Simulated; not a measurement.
# MnO2 monolayer: which magnetic order is lowest, part 2 of 2

A self-consistent run ends on one state, which hangs on the start. Several orders of MnO2 monolayer are therefore started and their energies compared.

Plane-wave spin-polarised DFT; first run at PBEsol with U = 3.2 eV on Mn d; each input names its own settings.

So far: Starting point; Coarse relaxation; Relaxation.

## Step 4: Run 1 (ferro +)

Level of this step: PBEsol with U = 3.2 eV on Mn d; plane-wave spin-polarised DFT, collinear, PAW, self-consistent single point; PAW set soft_1.

The first start has every moment pointing the same way.

Input file input.yaml:

```yaml
crystal:
  lattice:
    - [2.85687, 0.0, 0.0]
    - [-1.428435, 2.474122, 0.0]
    - [0.0, 0.0, 16.896891]
  atoms:
    - { symbol: Mn, position: [0.0, 0.0, 0.5], spin: 4.5 }
    - { symbol: O, position: [0.66666667, 0.33333333, 0.55643191] }
    - { symbol: O, position: [0.33333333, 0.66666667, 0.44356809] }
magnetization:
  spin_polarized: true
kpoints:
  mp_grid: { grid: [10, 10, 1] }
hamiltonian:
  xc: pbesol
  hubbard:
    sites: [{ species: Mn, l: d, u_eff: 3.2 }]
    projectors: ortho-atomic
  pseudopotentials: { kind: paw, paw: { folder: soft_1 }, xc_functional: pbe }
scf:
  occupations: { method: fermi_dirac, width: 0.1 }
checkpoint:
  write: ground.run
  compress: false
  write_wavefunctions: false
  write_every: 100000
```

On the command line:

```bash
dft run input.yaml --threads 4 --pin off --max-ram 8192MiB --backend cpu --events-out ev --progress --plain --runs-dir out
```

Numbers of over 12 decimals in the logs are rounded to 6 here.

The program printed:

```text
[...]
Crystal: 3 atoms, lattice volume = 119.431 Å³
Basis set: ecut = 420 eV, 2337 PW (Γ)
Bands: 20, of which v1, the nominal top of the filled ones, is band 14 counted from 1 (13 counted from 0)
Symmetry: 12 space group operations
[...]
k-points: 14 of 100
[...]
Starting moments: Σ|m| = 4.5 μB on 1 of 3 sites
[...]
SCF iter   1: F=—  HF=-4989.390754 eV  |F-HF|=—  |Δ(HF+E_count)|=         —  Δρ=7.78e-2 (↑7.78e-2 ↓5.19e-2)  dr2=1.27e1  dr2_m=1.75e0  M=3.000 μB ∫|m|=3.659 μB  β_m=0.30  ethr=3.10e-3  ⟨swp⟩=7.5  Hψ=3153  notcnv=0
[...]
SCF iter   7: F=—  HF=-4988.173751 eV  |F-HF|=—  |Δ(HF+E_count)|=   2.86e-2  Δρ=6.31e-3 (↑6.31e-3 ↓6.10e-3)  dr2=4.99e-5  dr2_m=4.21e-2  M=3.000 μB ∫|m|=3.587 μB  β_m=0.30  ethr=2.45e-6  ⟨swp⟩=2.0  Hψ=1037  notcnv=0  defer=21
[...]
spin-set hold released at iteration 7 (site moments contracting): the magnetisation degrees of freedom join the quasi-Newton model from the next iteration; the mixer history was flushed
SCF iter   8: F=—  HF=-4988.191481 eV  |F-HF|=—  |Δ(HF+E_count)|=   1.77e-2  Δρ=5.30e-3 (↑5.30e-3 ↓5.00e-3)  dr2=7.82e-5  dr2_m=2.90e-2  M=3.000 μB ∫|m|=3.552 μB  β_m=0.51  ethr=1.85e-7  ⟨swp⟩=3.0  Hψ=1095  notcnv=0  defer=21
[...]
SCF iter  14: F=-4988.225852 eV  HF=-4988.225852 eV  |F-HF|=4.10e-8  |Δ(HF+E_count)|=   2.95e-7  Δρ=5.49e-6 (↑5.49e-6 ↓2.96e-6)  dr2=6.19e-8  dr2_m=6.94e-9  M=3.000 μB ∫|m|=3.348 μB  ethr=3.70e-10  ⟨swp⟩=2.1  Hψ=1695  notcnv=0
SCF 1 converged in 14 iterations: F = -4988.225852 eV  dr2 = 6.19e-8
[...]
SCF converged after 14 iterations
Magnetization: 3.0000 μB (15.0000 up, 12.0000 down)
Absolute magnetization: 3.3503 μB (∫|ρ↑−ρ↓|, with the PAW one-centre terms)
[...]
Per-site moments (μB) at R_I (Å): [(2.707294, 0.785894), (-0.067981, 0.785894), (-0.067981, 0.785894)]
Free energy (F): -4988.225852 eV
[...]
Internal energy: -4988.225847 eV  (E = F + TS)
E sigma→0 (E₀):  -4988.225849 eV
Entropy (-TS):   -0.000005 eV (-0.002 meV/atom)
Fermi energy:    -3.038619 eV
[...]
Occupation matrices written to <dir>
```

The job ended after 2 s (4 threads of Arm Neoverse V1, shared host; peak memory 0.37 GiB; 6.7 s of CPU time).

Site moment by atom:

| atom | site moment (μB) |
| --- | --- |
| Mn1 | 2.71 |
| O2 | -0.07 |
| O3 | -0.07 |

The run ends ferromagnetic, with moments up to 2.71 μB.

## Step 5: Start 2: antiferro q=(0,1/2,0) +−

Wavevectors q are in fractions of the reciprocal vectors of the first cell as typed.

Opposed moments come next; the k mesh has the same density, so that energies compare.

To compare like with like, the orbital state of the lowest run so far is carried over.

The cell is doubled to 6 atoms to hold this order.

Input file input.yaml:

```yaml
crystal:
  lattice:
    - [2.85687, 0.0, 0.0]
    - [-2.85687, 4.948244, 0.0]
    - [0.0, 0.0, 16.896891]
  atoms:
    - { symbol: Mn, position: [0.0, 0.0, 0.5], spin: 4.5 }
    - { symbol: Mn, position: [0.0, 0.5, 0.5], spin: -4.5 }
    - { symbol: O, position: [0.66666667, 0.166666665, 0.55643191] }
    - { symbol: O, position: [0.66666667, 0.666666665, 0.55643191] }
    - { symbol: O, position: [0.33333333, 0.333333335, 0.44356809] }
    - { symbol: O, position: [0.33333333, 0.833333335, 0.44356809] }
magnetization:
  spin_polarized: true
kpoints:
  mp_grid: { grid: [10, 5, 1] }
hamiltonian:
  xc: pbesol
  hubbard:
    occupation_matrices:
      a0_more:
        matrix:
          - [0.9911, 0.0, 0.0, 0.0, 0.0]
          - [0.0, 0.7336, 0.0, 0.0, 0.2172]
          - [0.0, 0.0, 0.7336, 0.2172, 0.0]
          - [0.0, 0.0, 0.2172, 0.8105, 0.0]
          - [0.0, 0.2172, 0.0, 0.0, 0.8105]
      a0_less:
        matrix:
          - [0.1089, 0.0, 0.0, 0.0, 0.0]
          - [0.0, 0.2318, 0.0, 0.0, -0.1058]
          - [0.0, 0.0, 0.2318, -0.1058, 0.0]
          - [0.0, 0.0, -0.1058, 0.2138, 0.0]
          - [0.0, -0.1058, 0.0, 0.0, 0.2138]
    sites:
      - { site: 0, l: d, u_eff: 3.2, starting_ns: [{ spin: up, occupation_matrix: a0_more }, { spin: down, occupation_matrix: a0_less }] }
      - { site: 1, l: d, u_eff: 3.2, starting_ns: [{ spin: up, occupation_matrix: a0_less }, { spin: down, occupation_matrix: a0_more }] }
    projectors: ortho-atomic
  pseudopotentials: { kind: paw, paw: { folder: soft_1 }, xc_functional: pbe }
scf:
  occupations: { method: fermi_dirac, width: 0.1 }
  lower_state_search: "off"
checkpoint:
  write: ground.run
  compress: false
  write_wavefunctions: false
  write_every: 100000
```

The program printed:

```text
[...]
Crystal: 6 atoms, lattice volume = 238.863 Å³
Basis set: ecut = 420 eV, 4685 PW (Γ)
Bands: 38, of which v1, the nominal top of the filled ones, is band 27 counted from 1 (26 counted from 0)
Symmetry: 4 space group operations
[...]
k-points: 18 of 50
[...]
Starting moments: Σ|m| = 9 μB on 2 of 6 sites
Starting magnetic order: antiferromagnet; a translation exchanges its spin sublattices: spin-degenerate at every k-point
[...]
SCF iter   1: F=—  HF=-9980.458305 eV  |F-HF|=—  |Δ(HF+E_count)|=         —  Δρ=7.31e-2 (↑7.31e-2 ↓7.31e-2)  dr2=3.00e1  dr2_m=4.52e0  M=0.000 μB ∫|m|=6.618 μB  β_m=0.30  ethr=3.10e-3  ⟨swp⟩=8.3  Hψ=3351  notcnv=0  defer=17
[...]
spin=Collinear: Resta preconditioning applied to the charge; magnetization (m = ρ↑ − ρ↓) channel mixes plain (no charge-response kernel on spin).
SCF iter   2: F=—  HF=-9976.422658 eV  |F-HF|=—  |Δ(HF+E_count)|=    4.04e0  Δρ=3.41e-2 (↑3.41e-2 ↓3.41e-2)  dr2=4.90e0  dr2_m=1.04e0  M=0.000 μB ∫|m|=7.072 μB  β_m=0.30  ethr=3.10e-3  ⟨swp⟩=4.0  Hψ=1893  notcnv=0  defer=72
[...]
SCF iter  15: F=-9976.355743 eV  HF=-9976.355743 eV  |F-HF|=1.27e-8  |Δ(HF+E_count)|=   1.03e-8  Δρ=1.65e-6 (↑1.65e-6 ↓1.65e-6)  dr2=1.40e-8  dr2_m=2.29e-9  M=0.000 μB ∫|m|=6.564 μB  ethr=1.74e-10  ⟨swp⟩=1.4  Hψ=1728  notcnv=0
SCF 1 converged in 15 iterations: F = -9976.355743 eV  dr2 = 1.40e-8
[...]
SCF converged after 15 iterations
an eigenvalue changed by more than its tolerance at an iteration that met the thresholds in force, so the SCF went on 1 time: the last check found none over its tolerance
Magnetization: 0.0000 μB (27.0000 up, 27.0000 down)
Absolute magnetization: 6.6052 μB (∫|ρ↑−ρ↓|, with the PAW one-centre terms)
[...]
Per-site moments (μB) at R_I (Å): [(2.619381, 0.785894), (-2.619381, 0.785894), (-0.019321, 0.785894), (0.019321, 0.785894), (0.019321, 0.785894), (-0.019321, 0.785894)]
Free energy (F): -9976.355743 eV
[...]
Internal energy: -9976.355729 eV  (E = F + TS)
E sigma→0 (E₀):  -9976.355736 eV
Entropy (-TS):   -0.000014 eV (-0.002 meV/atom)
Fermi energy:    -3.222373 eV
[...]
--- Specified on-site occupations, and those of the state reported ---
  electrons in the specified blocks: 10.1588 specified, 10.1762 found
  site 0 (l=d) ↑: largest change of an orbital's occupation 0.0359; electrons 4.0793 specified, 4.0377 found; spectral distance 0.0363
  site 1 (l=d) ↓: largest change of an orbital's occupation 0.0359; electrons 4.0793 specified, 4.0377 found; spectral distance 0.0363
[...]
Occupation matrices written to <dir>
```

Elapsed: 4.7 s, on 4 threads; peak memory 0.75 GiB.

Site moment by atom:

| atom | site moment (μB) |
| --- | --- |
| Mn1 | 2.62 |
| Mn2 | -2.62 |
| O3 | -0.02 |
| O4 | 0.02 |
| O5 | 0.02 |
| O6 | -0.02 |

The run ends antiferromagnetic, with moments up to 2.62 μB, 16.0 meV an atom above the first run in free energy.

## Step 6: The states side by side

Lowest of the starts tried; no proof of the ground state. Ranking, by row:

| typed order | final state | order kept | energy over the lowest (meV an atom) | energy (meV a magnetic atom) | largest moment (μB) | net moment (μB a cell) | atoms |
| --- | --- | --- | --- | --- | --- | --- | --- |
| ferro + | ferromagnetic | yes | 0 | 0 | 2.707 | 3 | 3 |
| antiferro q=(0,1/2,0) +- | antiferromagnetic | yes | 15.99 | 47.98 | 2.619 | 0 | 6 |

## Step 7: What came out

| Item | Value |
| --- | --- |
| lowest state found | ferromagnetic (typed ferro +) |
| largest site moment in that state | 2.71 μB |
| net moment a cell in that state | 3 μB |
| next state | antiferromagnetic, 48.0 meV a magnetic atom higher |

Of the runs that finished, the ferromagnetic state from the start «ferro +» lies lowest, with moments up to 2.71 μB, 48 meV a magnetic atom below the next, an antiferromagnetic state. The moments on Mn change by no more than 4 % between the orders, so they keep their size.

To bear in mind: Only 2 distinct collinear end states were compared; further patterns, canted and longer-period orders are not in the ranking.

[Logs and program files are shortened in this print: banners, set-up blocks, solver, clock and traceback lines can be left out without a mark of their own.]

[Logs are printed without paths, hosts, clocks, repeated set-up lines and the standing remarks that a program may print on its own settings, such as how far it seeks lower states.]

[Hosts, paths, dates, database ids (printed as entryN), source tags and the programs' standing remarks are cut or masked in the printed files.]

[Where a cell is said to come from a database of computed structures, the database is the Materials Project.]
